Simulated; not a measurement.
# The antisite Mo_Na in Na2MoO4 (Fd-3m) at charge +3, part 2 of 2

How does the lattice of Na2MoO4 (Fd-3m) respond to Mo_Na at charge +3, and which states lie at the filling edge? The model is a cell of 56 host atoms with 1 Na taken out and 1 Mo put in.

Plane-wave PAW DFT, PBEsol; relaxation and single points of a defect supercell at fixed charge in a uniform background.

So far: Starting point; Geometry, PBEsol.

## (3) Single point on the relaxed structure

Level of this step: plane-wave PAW DFT, PBEsol; single point of a charged defect supercell on the structure relaxed with PBEsol.

Defect states can disperse in a cell of this size, so the energy is taken again at a 2×2×2 shifted mesh, on the relaxed structure. This run also reports how far each state near the gap is spread, and the spin density at the nuclei.

The sampling is now a 2×2×2 shifted mesh.

Contents of qp3_M2.point/input.yaml:

```yaml
crystal:
  checkpoint: "../qp3_M2.relax.run"
  host: checkpoint
total_charge: 3
basis:
  ecutwfc: 420
  xc_grid: 2
hamiltonian:
  xc: pbesol
kpoints:
  mp_grid: { grid: [2, 2, 2], shift: [0.5, 0.5, 0.5] }
magnetization:
  spin_polarized: true
  initial_magnetization: 2
  spin_locking: { lock_magnetization: hard }
scf:
  occupations: { method: fermi_dirac, width: 0.01 }
  max_iter: 80
output:
  forces: true
  eigenvalues: true
  charged_corrections:
    epsilon: 2.94
    static_epsilon: 6.43
    defect_position: [0.375, 0.625, 0.875]
  eigenstates: { localisation: true }
  populations: true
  efg: {}
checkpoint:
  read: "../qp3_M2.relax.run"
  write: "../qp3_M2.point.run"
  compress: false
  write_wavefunctions: false
  write_every: 100000
```

Run with:

```
> dft run input.yaml --threads 4 --pin off --max-ram 7536MiB --backend cpu --events-out ev --progress --plain --runs-dir out
```

Numbers of over 12 decimals in the logs are rounded to 6 here.

What it wrote:

```text
[...]
crystal.checkpoint: the structure is that of <dir>, a `relax` run, at its step 10: its result, under pbesol at a charge of 3 e; 56 atoms read, 0 with a starting moment; crystal.structure_sha256 for this input is
Mo: output.efg is read without spin–orbit coupling, which moves field gradients at and beside such atoms by some per cent and up to a factor of two; PAW files take it under magnetization.noncollinear and magnetization.spin_orbit
[...]
Crystal: 56 atoms, lattice volume = 750.032 Å³
Basis set: ecut = 420 eV, 14771 PW (Γ), exchange–correlation on 128×128×128 points (8 copies of the dense FFT grid, shifted against one another)
Bands: 282, of which v1, the nominal top of the filled ones, is band 225 counted from 1 (224 counted from 0)
Symmetry: 1 space group operations
[...]
k-points: 4 of 8 (time reversal used)
[...]
Stability of the state it starts from, as read at its close in the collinear treatment: not read negative (Ritz values of 1 − χ₀K, real part plus size of imaginary part, from 1.1 to 1.2, by its mixing steps under no symmetry); [...]
Starting moments: Σ|m| = 2 μB on 56 of 56 sites; this step starts from the density that it was given
[...]
iter 1 solved again at ethr=2.19e-7 eV; its pass at ethr=3.10e-3 eV (dr2=9.87e-4 eV) is discarded
[...]
SCF iter   8: F=-84215.866357 eV  HF=-84215.866357 eV  |F-HF|=6.56e-9  |Δ(HF+E_count)|=   3.42e-9  Δρ=1.24e-6 (↑1.24e-6 ↓4.26e-7)  dr2=1.11e-8  dr2_m=2.54e-9  M=2.000 μB ∫|m|=2.149 μB  ethr=7.88e-12  ⟨swp⟩=3.0  Hψ=5605  notcnv=0
SCF 1 converged in 8 iterations: F = -84215.866357 eV  dr2 = 1.11e-8
[...]
SCF converged after 8 iterations
[...]
Magnetization: 2.0000 μB (226.0000 up, 224.0000 down)
Absolute magnetization: 2.1565 μB (∫|ρ↑−ρ↓|, with the PAW one-centre terms)
[...]
Per-site moments (μB) at R_I (Å): [(0.000107696, 0.968019), (4.058509325648548e-5, 0.952405), (0.000107541, 0.967983), [... 53 left out ...]
Free energy (F): -84215.866357 eV
[...]
Internal energy: -84215.864779 eV  (E = F + TS)
E sigma→0 (E₀):  -84215.865568 eV
Entropy (-TS):   -0.001579 eV (-0.028 meV/atom)
Fermi energy:    6.778634 (↑ 6.778634, ↓ 5.999035) eV
[...]
--- Forces (eV/Å), atoms counted from 1 ---
  atom   1  Na    -0.00096150    -0.00162163    -0.00173380
  atom   2  Na    -0.00159859    -0.00081902    -0.00013284
  [... 1 atom left out ...]
  atom   4  Na     0.00059880    -0.00295684    -0.00104591
  [... 4 atoms left out ...]
  atom   9  Na     0.00207299    -0.00086346    -0.00239229
  atom  10  Na     0.00069316     0.00062481     0.00136955
  [... 3 atoms left out ...]
  atom  14  Mo     0.00508398     0.00532450     0.00007260
  [... 10 atoms left out ...]
  atom  25  O     -0.00818358    -0.00394490    -0.00700876
  [... 4 atoms left out ...]
  atom  30  O     -0.00895755    -0.00070766     0.00461737
  [... 3 atoms left out ...]
  atom  34  O      0.00214413    -0.00235283    -0.00807693
  [... 9 atoms left out ...]
  atom  44  O     -0.00329642     0.00126127     0.00839964
  [... 5 atoms left out ...]
  atom  50  O      0.00692614     0.00140409     0.00447439
  [... 3 atoms left out ...]
  atom  54  O      0.00883206     0.00014239    -0.00495396
  [... 2 atoms left out ...]
  max |Σ_I F_I| component: 3.37e-5 eV/Å
--- PAW observables at the nuclei: V_zz in 10²¹ V/m², potentials from the cell's mean, atoms counted from 1 ---
  [... 6 lines on atoms farther from the defect left out ...]
  atom   4  Na V_zz =    +0.763706   η = 0.8271   by run symmetry: allowed
            electrostatic potential = -979.215332 V   contact ρ = 5875.869968 e/Å³   contact ρ_s (e/Å³): all electrons -0.000420, valence -0.000469
  [... 8 lines on atoms farther from the defect left out ...]
  atom   9  Na V_zz =    +0.767024   η = 0.8292   by run symmetry: allowed
[...]
atom  10  Na V_zz =    +0.765418   η = 0.8301   by run symmetry: allowed
[...]
atom  14  Mo V_zz =   +11.752783   η = 0.4581   by run symmetry: allowed
[...]
atom  25  O  V_zz =    +4.562048   η = 0.2748   by run symmetry: allowed
[...]
atom  30  O  V_zz =    +5.002538   η = 0.3226   by run symmetry: allowed
[...]
atom  34  O  V_zz =    +4.602507   η = 0.2814   by run symmetry: allowed
[...]
atom  44  O  V_zz =    +4.603904   η = 0.2817   by run symmetry: allowed
[...]
atom  50  O  V_zz =    +4.564681   η = 0.2727   by run symmetry: allowed
[...]
atom  54  O  V_zz =    +5.002312   η = 0.3225   by run symmetry: allowed
[...]
--- Charged-cell corrections in eV (Makov–Payne, q = +3.000 e, ε = 2.940 of the electrons, 6.430 with the ions) ---
[...]
E_corr1          = +6.882750  (monopole, q²α_M/2εL)
  F Makov-Payne    = n/a  (the rows are of the electrons' constant alone; dft place-levels tells what screens the charge)
[...]
--- Band table (eV; the first three rows and the last of 8) ---
[...]
[... further k-points left out ...]
--- Löwdin populations: 56 sites ---
  site symbol       q [e]    m [muB]
     0     Na      8.2464     0.0002
     1     Na      8.2426     0.0018
  [... 1 atom left out ...]
     3     Na      8.2426     0.0018
  [... 4 atoms left out ...]
     8     Na      8.2425     0.0018
     9     Na      8.2425     0.0018
  [... 3 atoms left out ...]
    13     Mo     12.5856     1.5562
  [... 10 atoms left out ...]
    24      O      6.6727     0.0084
  [... 4 atoms left out ...]
    29      O      6.6760     0.0211
  [... 3 atoms left out ...]
    33      O      6.6727     0.0089
  [... 9 atoms left out ...]
    43      O      6.6727     0.0089
  [... 5 atoms left out ...]
    49      O      6.6729     0.0083
  [... 3 atoms left out ...]
    53      O      6.6760     0.0211
  [... 2 atoms left out ...]
  spilling = 0.004474 (of n_electrons = 450.000000)
```

Run time: 1.8 min. Hardware: 4 threads of Arm Neoverse V2, shared host; peak memory 4.2 GiB; 6.8 min of CPU time.

Reading the cycles: dr2 is the Hartree energy of the density residual (eV), the measure of convergence; HF is the Harris–Foulkes estimate of the energy, which meets the free energy F at convergence.

Under PBEsol at a 2×2×2 shifted mesh the largest force component on this structure is 0.01 eV/Å.

From eigenstates.tsv, first k-point; energies on the run's zero. The participation number counts the atoms that a state is spread over, of 56; bands count from 0.

```csv
spin,band,energy (eV),occupation,participation,largest share on,share
down,218,4.498,1.00,8.4,O31,0.17
down,219,4.541,1.00,8.9,O52,0.20
down,220,4.566,1.00,10.9,O52,0.15
down,221,4.584,1.00,9.7,O47,0.16
down,222,4.601,1.00,8.7,O27,0.15
down,223,4.637,1.00,7.2,O55,0.16
down,224,7.361,0.00,3.5,Mo14,0.52
down,225,7.756,0.00,3.4,Mo14,0.54
down,226,7.806,0.00,4.5,Mo14,0.46
down,227,8.551,0.00,12.5,Mo21,0.13
down,228,8.610,0.00,16.7,Mo20,0.11
up,220,4.563,1.00,10.6,O52,0.15
up,221,4.582,1.00,9.1,O47,0.17
up,222,4.598,1.00,8.5,O47,0.15
up,223,4.637,1.00,7.2,O55,0.16
up,224,6.514,1.00,2.8,Mo14,0.59
up,225,6.736,0.99,3.1,Mo14,0.56
up,226,6.821,0.01,3.2,Mo14,0.55
up,227,8.447,0.00,12.6,Mo21,0.13
up,228,8.505,0.00,15.6,Mo14,0.12
up,229,8.694,0.00,11.7,Mo21,0.16
up,230,8.726,0.00,15.5,Mo18,0.12
```

Under PBEsol at the first k-point of a 2×2×2 shifted mesh, the highest filled state is spin up, spread over 3 of 56 atoms, and the lowest empty one, 0.09 eV above it, is spin up, spread over 3 of 56 atoms.

Löwdin populations of the atoms near the centre, and their excess over far atoms of the same element, which can also hold differences between inequivalent host sites (the log counts sites from 0):

```csv
atom,distance from the centre (Å),electrons,excess
Mo14,0.01,12.586,0.213
O50,2.02,6.673,0.027
O44,2.02,6.673,0.027
O25,2.03,6.673,0.027
O34,2.03,6.673,0.027
O54,2.06,6.676,0.030
O30,2.07,6.676,0.030
Na4,3.30,8.243,-0.001
```

The largest moments in the atoms' spheres: Mo14 0.96, Mo20 0.02, Mo22 0.02, O30 0.02, O54 0.02, Mo18 0.01 μB.

Isotropic hyperfine couplings from the contact spin densities (Fermi contact term with core polarisation, no dipolar part), the largest:

```csv
atom,isotope,distance from the centre (Å),contact spin density (e/Å³),A (MHz)
Mo14,95Mo,0.01,-2.63,57.1
Mo21,95Mo,3.61,0.206,-4.5
Mo19,95Mo,3.60,0.204,-4.4
Mo18,95Mo,3.61,0.185,-4.0
Mo24,95Mo,3.60,0.184,-4.0
O54,17O,2.06,-0.0317,1.4
O30,17O,2.07,-0.0315,1.4
O25,17O,2.03,0.0274,-1.2
O50,17O,2.02,0.0270,-1.2
O34,17O,2.03,0.0217,-1.0
```

## (4) Results

```json
{
  "charge": "+3",
  "total moment": "2.00 μB, locked in the input",
  "energy gained in the first finished relaxation of this state as set up": "6.20 eV, from the randomly displaced start",
  "largest displacement from the ideal sites": "0.37 Å",
  "neighbours of Mo14": "O 2.02, O 2.02, O 2.02, O 2.02, O 2.06, O 2.06 Å",
  "move of Mo14 off its site": "0.00 Å",
  "highest filled state at the first k-point": "spin up, spread over 3 of 56 atoms",
  "lowest empty state at the first k-point": "0.09 eV above it, spin up, spread over 3 of 56 atoms",
  "largest contact hyperfine coupling": "57 MHz (95Mo, Mo14)"
}
```

**Reading.** At charge +3 the cell relaxes by 6.20 eV from its start (a figure that depends in part on that start) in its first finished relaxation; after the last one (PBEsol) atoms stand up to 0.37 Å from the ideal sites; at the first k-point the highest filled state is spread over 3 of 56 atoms and the lowest empty one lies 0.09 eV above it. The energy fell by 6.201 eV from the randomly displaced start; against the sites as typed, O25 ends farthest off, by 0.37 Å, once the mean shift is taken out. What this leaves open: PBEsol makes the gap too small and tends to spread out bound carriers.

[Logs are printed without paths, hosts, clocks, repeated set-up lines and the standing remarks that a program may print on its own settings, such as how far it seeks lower states.]

[Hosts, paths, dates, database ids (printed as entryN), source tags and the programs' standing remarks are cut or masked in the printed files.]

[A defect's name tells the site on which it was built; relaxed atoms can leave that site.]

[For some hosts the program warned that the k-mesh of the response run may be too coarse for force constants and the static dielectric constant; such warnings are not shown here.]
